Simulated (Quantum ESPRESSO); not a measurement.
# AlAs: band edges against volume, part 2 of 3

How do the gap and the masses of AlAs follow its volume? The cell was relaxed beforehand at this level; its volume lies 1.0 % over that of the starting entry.

Quantum ESPRESSO 7.5; DFT PBEsol, scalar-relativistic, plane waves, GBRV ultrasoft pseudopotentials.

So far, gap (eV): step 4 (band edges, V/V0 = 1) 1.33; step 6 (cell volume -2.0 %) 1.29; step 8 (cell volume +2.0 %) 1.36.

### Step 10. Band edges, V/V0 = 0.96

bands.in reads:

```
&control
  verbosity = 'high'
   calculation = 'bands'
   prefix = 'x'
   outdir = './tmp'
   pseudo_dir = './pseudo'
/
&system
  nbnd = 12
   ibrav = 0
   nat = 2
   ntyp = 2
   ecutwfc = 40.0
   ecutrho = 240.0
   occupations = 'smearing'
   smearing = 'gaussian'
   degauss = 0.001
/
&electrons
  diago_full_acc = .true.
  diago_thr_init = 1.0d-9
   conv_thr = 1.0d-10
   mixing_beta = 0.7
   electron_maxstep = 100
/
ATOMIC_SPECIES
 Al     26.9815  Al.upf
 As     74.9216  As.upf
CELL_PARAMETERS angstrom
     0.000000000    2.801545474    2.801545474
     2.801545474    0.000000000    2.801545474
     2.801545474    2.801545474    0.000000000
ATOMIC_POSITIONS crystal
 Al     0.000000000   0.000000000   0.000000000
 As     0.750000000   0.750000000   0.750000000
K_POINTS crystal
 159
   0.000000000  0.500000000  0.500000000 1
   0.000000000  0.517835192  0.517835192 1
   0.017835192  0.500000000  0.517835192 1
   0.017835192  0.517835192  0.500000000 1
   0.012611386  0.512611386  0.525222771 1
  -0.012611386  0.512611386  0.500000000 1
   0.012611386  0.525222771  0.512611386 1
  -0.012611386  0.500000000  0.512611386 1
      [... 151 more points cut here ...]
```

Started as:

```console
OMP_NUM_THREADS=1 mpirun -n 3 pw.x -nk 3 -in bands.in > bands.out
```

The log of the run:

```text
[banner, memory and clock lines left out]
Program PWSCF v.7.5

     Atomic positions and unit cell read from directory:
     ./tmp/x.save/

     Message from routine setup:
     using ibrav=0 with symmetry is DISCOURAGED, use correct ibrav instead

     G-vector sticks info

     bravais-lattice index     =            0
     lattice parameter (alat)  =       7.4871  a.u.
     unit-cell volume          =     296.7697 (a.u.)^3
     number of atoms/cell      =            2
     number of atomic types    =            2
     number of electrons       =         8.00
[...]
16.9783  17.9370  17.9370  18.2454

          k = 0.7071 0.0252-0.0000 (  1270 PWs)   bands (ev):

    -4.9160  -0.4883   2.7965   2.7996   6.3693   7.3116  15.5232  15.5927
    16.9044  17.8421  17.8437  18.5466

          k = 0.7071 0.0000 0.0252 (  1270 PWs)   bands (ev):

    -4.9160  -0.4883   2.7965   2.7996   6.3693   7.3116  15.5232  15.5927
    16.9044  17.8421  17.8437  18.5466

     [... levels at further points cut ...]
          k = 0.0109-0.0109-0.0109 (  1243 PWs)   bands (ev):

    -7.0022   5.0504   5.0838   5.0838   7.3003   9.3803   9.3836   9.3836
    13.9538  14.1526  14.1526  16.5359

     XML data file, pseudopotentials, collected wavefunctions
```

Elapsed: 15 s, on 3 MPI ranks of Intel Xeon at 2.80GHz (Skylake/Cascade Lake), shared host; peak memory 0.18 GiB.

Principal masses from central differences at 0.008 and 0.03 1/Å; none where several bands meet, where no mass tensor could be fitted or where the gap at the point is too small for a parabola; 0.04 and 0.08 1/Å away from Γ, extrapolated to zero step, since the plane-wave count jumps with k. Band extrema:

```tsv
band	point	k1	k2	k3	valleys in the zone	degeneracy	E - E_VBM (eV)	direct gap there (eV)	m1 (m_e)	m2 (m_e)	m3 (m_e)	DOS mass of one valley (m_e)	conductivity mass (m_e)	non-parabolicity (1/eV)
conduction	X	0	0.5	0.5	3	1	1.256	3.531	0.228	0.228	0.798	0.346	0.299	-
conduction	Γ	0	0	0	1	1	2.185	2.185	0.118	0.118	0.118	0.118	0.118	0.62
valence	Γ	0	0	0	1	3	0	2.185	-	-	-	-	-	-
```

The gap is 1.256 eV, -73 meV against the first member of the series.

### Step 11. Cell, V/V0 = 1.04

The cell differs from the one that the last finished run ended in (a 3.962 → 4.069 Å, b 3.962 → 4.069 Å, c 3.962 → 4.069 Å).

scf.in reads:

```
&control
   calculation = 'scf'
   prefix = 'x'
   outdir = './tmp'
   pseudo_dir = './pseudo'
   tprnfor = .true.
   tstress = .true.
/
&system
   ibrav = 0
   nat = 2
   ntyp = 2
   ecutwfc = 40.0
   ecutrho = 240.0
   occupations = 'smearing'
   smearing = 'gaussian'
   degauss = 0.001
/
&electrons
   conv_thr = 1.0d-10
   mixing_beta = 0.7
   electron_maxstep = 100
/
ATOMIC_SPECIES
 Al     26.9815  Al.upf
 As     74.9216  As.upf
CELL_PARAMETERS angstrom
     0.000000000    2.877299333    2.877299333
     2.877299333    0.000000000    2.877299333
     2.877299333    2.877299333    0.000000000
ATOMIC_POSITIONS crystal
 Al     0.000000000   0.000000000   0.000000000
 As     0.750000000   0.750000000   0.750000000
K_POINTS automatic
 6 6 6 0 0 0
```

Started as:

```console
OMP_NUM_THREADS=1 mpirun -n 3 pw.x -nk 3 -in scf.in > scf.out
```

The log of the run:

```text
[banner, memory and clock lines left out]
Program PWSCF v.7.5

     Message from routine setup:
     using ibrav=0 with symmetry is DISCOURAGED, use correct ibrav instead

     G-vector sticks info

     bravais-lattice index     =            0
     lattice parameter (alat)  =       7.6895  a.u.
     unit-cell volume          =     321.5006 (a.u.)^3
     number of atoms/cell      =            2
     number of atomic types    =            2
[...]
Total force =     0.000000     Total SCF correction =     0.000000

     Computing stress (Cartesian axis) and pressure

          total   stress  (Ry/bohr**3)                   (kbar)     P=      -26.13
  -0.00017761  -0.00000000   0.00000000          -26.13       -0.00        0.00
  -0.00000000  -0.00017761   0.00000000           -0.00      -26.13        0.00
  -0.00000000   0.00000000  -0.00017761           -0.00        0.00      -26.13

     XML data file, charge density, pseudopotentials, collected wavefunctions
[key lines of the parts left out:]
!    total energy              =     -46.70842988 Ry
the Fermi energy is     4.8236 ev
convergence has been achieved in   8 iterations
```

It took 4.4 s on 3 MPI ranks; peak memory 0.18 GiB.

The pressure is -2.61 GPa.

The run ends at a pressure of -2.61 GPa.

### Step 12. Band edges, V/V0 = 1.04

bands.in reads:

```
&control
  verbosity = 'high'
   calculation = 'bands'
   prefix = 'x'
   outdir = './tmp'
   pseudo_dir = './pseudo'
/
&system
  nbnd = 12
   ibrav = 0
   nat = 2
   ntyp = 2
   ecutwfc = 40.0
   ecutrho = 240.0
   occupations = 'smearing'
   smearing = 'gaussian'
   degauss = 0.001
/
&electrons
  diago_full_acc = .true.
  diago_thr_init = 1.0d-9
   conv_thr = 1.0d-10
   mixing_beta = 0.7
   electron_maxstep = 100
/
ATOMIC_SPECIES
 Al     26.9815  Al.upf
 As     74.9216  As.upf
CELL_PARAMETERS angstrom
     0.000000000    2.877299333    2.877299333
     2.877299333    0.000000000    2.877299333
     2.877299333    2.877299333    0.000000000
ATOMIC_POSITIONS crystal
 Al     0.000000000   0.000000000   0.000000000
 As     0.750000000   0.750000000   0.750000000
K_POINTS crystal
 159
   0.000000000  0.500000000  0.500000000 1
   0.000000000  0.518317456  0.518317456 1
   0.018317456  0.500000000  0.518317456 1
   0.018317456  0.518317456  0.500000000 1
   0.012952398  0.512952398  0.525904795 1
  -0.012952398  0.512952398  0.500000000 1
   0.012952398  0.525904795  0.512952398 1
  -0.012952398  0.500000000  0.512952398 1
      [... 151 more points cut here ...]
```

Started as:

```console
OMP_NUM_THREADS=1 mpirun -n 3 pw.x -nk 3 -in bands.in > bands.out
```

The log of the run:

```text
[banner, memory and clock lines left out]
Program PWSCF v.7.5

     Atomic positions and unit cell read from directory:
     ./tmp/x.save/

     Message from routine setup:
     using ibrav=0 with symmetry is DISCOURAGED, use correct ibrav instead

     G-vector sticks info

     bravais-lattice index     =            0
     lattice parameter (alat)  =       7.6895  a.u.
     unit-cell volume          =     321.5006 (a.u.)^3
     number of atoms/cell      =            2
     number of atomic types    =            2
     number of electrons       =         8.00
[...]
15.3632  16.7157  16.7157  17.1130

          k = 0.7071 0.0259-0.0000 (  1362 PWs)   bands (ev):

    -5.4804  -0.9573   2.2282   2.2317   5.7544   6.5569  14.1572  14.2165
    15.3456  16.5893  16.6164  17.1614

          k = 0.7071-0.0000 0.0259 (  1362 PWs)   bands (ev):

    -5.4804  -0.9573   2.2282   2.2317   5.7544   6.5569  14.1572  14.2165
    15.3456  16.5893  16.6164  17.1614

     [... levels at further points cut ...]
          k = 0.0112-0.0112-0.0112 (  1381 PWs)   bands (ev):

    -7.3033   4.2924   4.3326   4.3326   5.9389   8.4967   8.5005   8.5005
    12.7648  13.2403  13.2403  15.4992

     XML data file, pseudopotentials, collected wavefunctions
```

Run time: 18 s. Hardware: 3 MPI ranks; peak memory 0.18 GiB; 52 s of CPU time.

Principal masses from central differences at 0.008 and 0.03 1/Å; none where several bands meet, where no mass tensor could be fitted or where the gap at the point is too small for a parabola; 0.04 and 0.08 1/Å away from Γ, extrapolated to zero step, since the plane-wave count jumps with k. Band extrema:

```tsv
band	point	k1	k2	k3	valleys in the zone	degeneracy	E - E_VBM (eV)	direct gap there (eV)	m1 (m_e)	m2 (m_e)	m3 (m_e)	DOS mass of one valley (m_e)	conductivity mass (m_e)	non-parabolicity (1/eV)
conduction	X	0	0.5	0.5	3	1	1.393	3.486	0.238	0.238	0.885	0.369	0.315	-
conduction	Γ	0	0	0	1	1	1.568	1.568	0.0929	0.0929	0.0929	0.0929	0.0929	0.75
valence	Γ	0	0	0	1	3	0	1.568	-	-	-	-	-	-
```

The gap is 1.393 eV, +65 meV against the first member of the series.

### Step 13. Cell, V/V0 = 0.94

The cell differs from the one that the last finished run ended in (a 4.069 → 3.934 Å, b 4.069 → 3.934 Å, c 4.069 → 3.934 Å).

Edit scf.in of step 11 so:

```diff
@@ -27,5 +27,5 @@
 CELL_PARAMETERS angstrom
-     0.000000000    2.877299333    2.877299333
-     2.877299333    0.000000000    2.877299333
-     2.877299333    2.877299333    0.000000000
+     0.000000000    2.781953606    2.781953606
+     2.781953606    0.000000000    2.781953606
+     2.781953606    2.781953606    0.000000000
 ATOMIC_POSITIONS crystal
```

Started as:

```console
OMP_NUM_THREADS=1 mpirun -n 3 pw.x -nk 3 -in scf.in > scf.out
```

The log of the run:

```text
[banner, memory and clock lines left out]
Program PWSCF v.7.5

     Message from routine setup:
     using ibrav=0 with symmetry is DISCOURAGED, use correct ibrav instead

     G-vector sticks info

     bravais-lattice index     =            0
     lattice parameter (alat)  =       7.4347  a.u.
     unit-cell volume          =     290.5870 (a.u.)^3
     number of atoms/cell      =            2
     number of atomic types    =            2
[...]
Total force =     0.000000     Total SCF correction =     0.000000

     Computing stress (Cartesian axis) and pressure

          total   stress  (Ry/bohr**3)                   (kbar)     P=       51.20
   0.00034802  -0.00000000  -0.00000000           51.20       -0.00       -0.00
  -0.00000000   0.00034802  -0.00000000           -0.00       51.20       -0.00
   0.00000000   0.00000000   0.00034802            0.00        0.00       51.20

     XML data file, charge density, pseudopotentials, collected wavefunctions
[key lines of the parts left out:]
!    total energy              =     -46.70646359 Ry
the Fermi energy is     5.9722 ev
convergence has been achieved in   8 iterations
```

Elapsed: 4.3 s, on 3 MPI ranks; peak memory 0.18 GiB.

The pressure is 5.12 GPa.

The run ends at a pressure of 5.12 GPa.

### Step 14. Band edges, V/V0 = 0.94

bands.in reads:

```
&control
  verbosity = 'high'
   calculation = 'bands'
   prefix = 'x'
   outdir = './tmp'
   pseudo_dir = './pseudo'
/
&system
  nbnd = 12
   ibrav = 0
   nat = 2
   ntyp = 2
   ecutwfc = 40.0
   ecutrho = 240.0
   occupations = 'smearing'
   smearing = 'gaussian'
   degauss = 0.001
/
&electrons
  diago_full_acc = .true.
  diago_thr_init = 1.0d-9
   conv_thr = 1.0d-10
   mixing_beta = 0.7
   electron_maxstep = 100
/
ATOMIC_SPECIES
 Al     26.9815  Al.upf
 As     74.9216  As.upf
CELL_PARAMETERS angstrom
     0.000000000    2.781953606    2.781953606
     2.781953606    0.000000000    2.781953606
     2.781953606    2.781953606    0.000000000
ATOMIC_POSITIONS crystal
 Al     0.000000000   0.000000000   0.000000000
 As     0.750000000   0.750000000   0.750000000
K_POINTS crystal
 159
   0.000000000  0.500000000  0.500000000 1
   0.000000000  0.517710467  0.517710467 1
   0.017710467  0.500000000  0.517710467 1
   0.017710467  0.517710467  0.500000000 1
   0.012523191  0.512523191  0.525046382 1
  -0.012523191  0.512523191  0.500000000 1
   0.012523191  0.525046382  0.512523191 1
  -0.012523191  0.500000000  0.512523191 1
      [... 151 more points cut here ...]
```

Started as:

```console
OMP_NUM_THREADS=1 mpirun -n 3 pw.x -nk 3 -in bands.in > bands.out
```

The log of the run:

```text
[banner, memory and clock lines left out]
Program PWSCF v.7.5

     Atomic positions and unit cell read from directory:
     ./tmp/x.save/

     Message from routine setup:
     using ibrav=0 with symmetry is DISCOURAGED, use correct ibrav instead

     G-vector sticks info

     bravais-lattice index     =            0
     lattice parameter (alat)  =       7.4347  a.u.
     unit-cell volume          =     290.5870 (a.u.)^3
     number of atoms/cell      =            2
     number of atomic types    =            2
     number of electrons       =         8.00
[...]
17.4252  18.2755  18.2755  18.5502

          k = 0.7071 0.0250-0.0000 (  1234 PWs)   bands (ev):

    -4.7615  -0.3594   2.9539   2.9570   6.5374   7.5171  15.8932  15.9654
    17.3288  18.1849  18.1866  18.8657

          k = 0.7071 0.0000 0.0250 (  1234 PWs)   bands (ev):

    -4.7615  -0.3594   2.9539   2.9570   6.5374   7.5171  15.8932  15.9654
    17.3288  18.1849  18.1866  18.8657

     [... levels at further points cut ...]
          k = 0.0108-0.0108-0.0108 (  1243 PWs)   bands (ev):

    -6.9205   5.2591   5.2912   5.2912   7.6740   9.6228   9.6260   9.6260
    14.2819  14.4024  14.4024  16.8195

     XML data file, pseudopotentials, collected wavefunctions
```

The job ended after 20 s (3 MPI ranks; peak memory 0.18 GiB).

Principal masses from central differences at 0.008 and 0.03 1/Å; none where several bands meet, where no mass tensor could be fitted or where the gap at the point is too small for a parabola; 0.04 and 0.08 1/Å away from Γ, extrapolated to zero step, since the plane-wave count jumps with k. Band extrema:

```tsv
band	point	k1	k2	k3	valleys in the zone	degeneracy	E - E_VBM (eV)	direct gap there (eV)	m1 (m_e)	m2 (m_e)	m3 (m_e)	DOS mass of one valley (m_e)	conductivity mass (m_e)	non-parabolicity (1/eV)
conduction	X	0	0.5	0.5	3	1	1.216	3.541	0.225	0.225	0.78	0.34	0.295	-
conduction	Γ	0	0	0	1	1	2.353	2.353	0.124	0.124	0.124	0.124	0.124	-
valence	Γ	0	0	0	1	3	0	2.353	-	-	-	-	-	-
```

The gap is 1.216 eV, -113 meV against the first member of the series.

### Step 15. Cell, V/V0 = 1.06

The cell differs from the one that the last finished run ended in (a 3.934 → 4.095 Å, b 3.934 → 4.095 Å, c 3.934 → 4.095 Å).

Edit scf.in of step 13 so:

```diff
@@ -27,5 +27,5 @@
 CELL_PARAMETERS angstrom
-     0.000000000    2.781953606    2.781953606
-     2.781953606    0.000000000    2.781953606
-     2.781953606    2.781953606    0.000000000
+     0.000000000    2.895626574    2.895626574
+     2.895626574    0.000000000    2.895626574
+     2.895626574    2.895626574    0.000000000
 ATOMIC_POSITIONS crystal
```

Started as:

```console
OMP_NUM_THREADS=1 mpirun -n 3 pw.x -nk 3 -in scf.in > scf.out
```

The log of the run:

```text
[banner, memory and clock lines left out]
Program PWSCF v.7.5

     Message from routine setup:
     using ibrav=0 with symmetry is DISCOURAGED, use correct ibrav instead

     G-vector sticks info

     bravais-lattice index     =            0
     lattice parameter (alat)  =       7.7385  a.u.
     unit-cell volume          =     327.6833 (a.u.)^3
     number of atoms/cell      =            2
     number of atomic types    =            2
[...]
Total force =     0.000000     Total SCF correction =     0.000000

     Computing stress (Cartesian axis) and pressure

          total   stress  (Ry/bohr**3)                   (kbar)     P=      -37.26
  -0.00025328  -0.00000000   0.00000000          -37.26       -0.00        0.00
   0.00000000  -0.00025328  -0.00000000            0.00      -37.26       -0.00
   0.00000000   0.00000000  -0.00025328            0.00        0.00      -37.26

     XML data file, charge density, pseudopotentials, collected wavefunctions
[key lines of the parts left out:]
!    total energy              =     -46.70710083 Ry
the Fermi energy is     4.6149 ev
convergence has been achieved in   8 iterations
```

Elapsed: 4.1 s, on 3 MPI ranks; peak memory 0.18 GiB; 11 s of CPU time.

The pressure is -3.73 GPa.

The run ends at a pressure of -3.73 GPa.

### Step 16. Band edges, V/V0 = 1.06

bands.in reads:

```
&control
  verbosity = 'high'
   calculation = 'bands'
   prefix = 'x'
   outdir = './tmp'
   pseudo_dir = './pseudo'
/
&system
  nbnd = 12
   ibrav = 0
   nat = 2
   ntyp = 2
   ecutwfc = 40.0
   ecutrho = 240.0
   occupations = 'smearing'
   smearing = 'gaussian'
   degauss = 0.001
/
&electrons
  diago_full_acc = .true.
  diago_thr_init = 1.0d-9
   conv_thr = 1.0d-10
   mixing_beta = 0.7
   electron_maxstep = 100
/
ATOMIC_SPECIES
 Al     26.9815  Al.upf
 As     74.9216  As.upf
CELL_PARAMETERS angstrom
     0.000000000    2.895626574    2.895626574
     2.895626574    0.000000000    2.895626574
     2.895626574    2.895626574    0.000000000
ATOMIC_POSITIONS crystal
 Al     0.000000000   0.000000000   0.000000000
 As     0.750000000   0.750000000   0.750000000
K_POINTS crystal
 159
   0.000000000  0.500000000  0.500000000 1
   0.000000000  0.518434131  0.518434131 1
   0.018434131  0.500000000  0.518434131 1
   0.018434131  0.518434131  0.500000000 1
   0.013034899  0.513034899  0.526069799 1
  -0.013034899  0.513034899  0.500000000 1
   0.013034899  0.526069799  0.513034899 1
  -0.013034899  0.500000000  0.513034899 1
      [... 151 more points cut here ...]
```

Started as:

```console
OMP_NUM_THREADS=1 mpirun -n 3 pw.x -nk 3 -in bands.in > bands.out
```

The log of the run:

```text
[banner, memory and clock lines left out]
Program PWSCF v.7.5

     Atomic positions and unit cell read from directory:
     ./tmp/x.save/

     Message from routine setup:
     using ibrav=0 with symmetry is DISCOURAGED, use correct ibrav instead

     G-vector sticks info

     bravais-lattice index     =            0
     lattice parameter (alat)  =       7.7385  a.u.
     unit-cell volume          =     327.6833 (a.u.)^3
     number of atoms/cell      =            2
     number of atomic types    =            2
     number of electrons       =         8.00
[...]
14.9982  16.4394  16.4394  16.7297

          k = 0.7071 0.0261-0.0000 (  1386 PWs)   bands (ev):

    -5.6096  -1.0642   2.0998   2.1033   5.6135   6.3830  13.8419  13.8989
    14.9896  16.2971  16.3406  16.7935

          k = 0.7071-0.0000 0.0261 (  1386 PWs)   bands (ev):

    -5.6096  -1.0642   2.0998   2.1033   5.6135   6.3830  13.8419  13.8989
    14.9896  16.2971  16.3406  16.7935

     [... levels at further points cut ...]
          k = 0.0113-0.0113-0.0113 (  1411 PWs)   bands (ev):

    -7.3730   4.1197   4.1623   4.1623   5.6291   8.2951   8.2990   8.2990
    12.4951  13.0316  13.0316  15.2619

     XML data file, pseudopotentials, collected wavefunctions
```

It took 16 s on 3 MPI ranks; peak memory 0.18 GiB.

Principal masses from central differences at 0.008 and 0.03 1/Å; none where several bands meet, where no mass tensor could be fitted or where the gap at the point is too small for a parabola; 0.04 and 0.08 1/Å away from Γ, extrapolated to zero step, since the plane-wave count jumps with k. Band extrema:

```tsv
band	point	k1	k2	k3	valleys in the zone	degeneracy	E - E_VBM (eV)	direct gap there (eV)	m1 (m_e)	m2 (m_e)	m3 (m_e)	DOS mass of one valley (m_e)	conductivity mass (m_e)	non-parabolicity (1/eV)
conduction	X	0	0.5	0.5	3	1	1.423	3.474	0.241	0.241	0.909	0.375	0.319	-
conduction	Γ	0	0	0	1	1	1.426	1.426	0.0865	0.0865	0.0865	0.0865	0.0865	0.79
valence	Γ	0	0	0	1	3	0	1.426	-	-	-	-	-	-
```

The gap is 1.423 eV, +94 meV against the first member of the series.

### Step 17. Cell, V/V0 = 0.91

The cell differs from the one that the last finished run ended in (a 4.095 → 3.892 Å, b 4.095 → 3.892 Å, c 4.095 → 3.892 Å).

Edit scf.in of step 15 so:

```diff
@@ -27,5 +27,5 @@
 CELL_PARAMETERS angstrom
-     0.000000000    2.895626574    2.895626574
-     2.895626574    0.000000000    2.895626574
-     2.895626574    2.895626574    0.000000000
+     0.000000000    2.752037808    2.752037808
+     2.752037808    0.000000000    2.752037808
+     2.752037808    2.752037808    0.000000000
 ATOMIC_POSITIONS crystal
```

Started as:

```console
OMP_NUM_THREADS=1 mpirun -n 3 pw.x -nk 3 -in scf.in > scf.out
```

The log of the run:

```text
[banner, memory and clock lines left out]
Program PWSCF v.7.5

     Message from routine setup:
     using ibrav=0 with symmetry is DISCOURAGED, use correct ibrav instead

     G-vector sticks info

     bravais-lattice index     =            0
     lattice parameter (alat)  =       7.3548  a.u.
     unit-cell volume          =     281.3130 (a.u.)^3
     number of atoms/cell      =            2
     number of atomic types    =            2
[...]
Total force =     0.000000     Total SCF correction =     0.000000

     Computing stress (Cartesian axis) and pressure

          total   stress  (Ry/bohr**3)                   (kbar)     P=       83.53
   0.00056780  -0.00000000  -0.00000000           83.53       -0.00       -0.00
  -0.00000000   0.00056780  -0.00000000           -0.00       83.53       -0.00
  -0.00000000  -0.00000000   0.00056780           -0.00       -0.00       83.53

     XML data file, charge density, pseudopotentials, collected wavefunctions
[key lines of the parts left out:]
!    total energy              =     -46.70222931 Ry
the Fermi energy is     6.3552 ev
convergence has been achieved in   8 iterations
```

Run time: 3.7 s. Hardware: 3 MPI ranks; peak memory 0.18 GiB; 10 s of CPU time.

The pressure is 8.35 GPa.

The run ends at a pressure of 8.35 GPa.

(Continued in part 3 of 3.)

[Launcher and loader lines and one remark on files are left out of these logs.]

[Logs are printed without paths, hosts, clocks, repeated set-up lines and the standing remarks that a program may print on its own settings, such as how far it seeks lower states.]

[Hosts, paths, dates, database ids (printed as entryN), source tags and the programs' standing remarks are cut or masked in the printed files.]
